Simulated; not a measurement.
Al2O3 (Corundum), computed twice by G0W0.

```xyz
10
Lattice="2.3803 1.3742 4.3319 -2.3803 1.3742 4.3319 0.0000 -2.7485 4.3319" Properties=species:S:1:pos:R:3 pbc="T T T"
Al    0.0000    0.0000    4.5765
Al    0.0000    0.0000    1.9213
Al    0.0000    0.0000    8.4191
Al    0.0000    0.0000   11.0743
O    -0.9203    1.3742    7.5808
O    -0.7300   -1.4841    7.5808
O     1.6503    0.1099    7.5808
O     0.9203   -1.3742    5.4148
O     0.7300    1.4841    5.4148
O    -1.6503   -0.1099    5.4148
```

The cell and positions come from the Crystallography Open Database and are kept as given unless a step says otherwise. PAW set soft_2, made with PBE.

The first (start PBE, 4×4×4 mesh, 354 empty bands, screening to 150 eV, plasmon pole; 1 × NVIDIA H100 80GB HBM3 (shared by 3 runs) with 3 threads of AMD EPYC 7R13 (Zen 3), shared host) gave, on its mesh: starting gap 6.22 eV, G0W0 gap 8.87 eV, RPA ε∞ (mean) 3.08, 20 s.

Q: The second changes start from PBE to LDA and frequency model from plasmon pole to contour deformation. What does it give?

It gave: starting gap 6.16 eV, G0W0 gap 8.90 eV, RPA ε∞ (mean) 3.15, 9.8 s. The G0W0 gap moves by +0.04 eV, −0.06 eV from the start and +0.10 eV from the correction. Σc changes by −0.10 eV at the valence top and −0.10 eV at the conduction bottom, and Σx − Vxc between them by +0.09 eV.

Limits: not at the basis limit.

[Paths, hosts, dates, memory and timing lines, banners, echoed tables and standing remarks are left out of the program output.]

[Logs are printed without paths, hosts, clocks, repeated set-up lines and the standing remarks that a program may print on its own settings, such as how far it seeks lower states.]

[Runs of the session that timed out or met a known fault of the program may be left out.]

[Cells called generated may have been cut or substituted from an entry of the Crystallography Open Database or the Materials Project.]

[Hosts, paths, dates, database ids (printed as entryN), source tags and the programs' standing remarks are cut or masked in the printed files.]
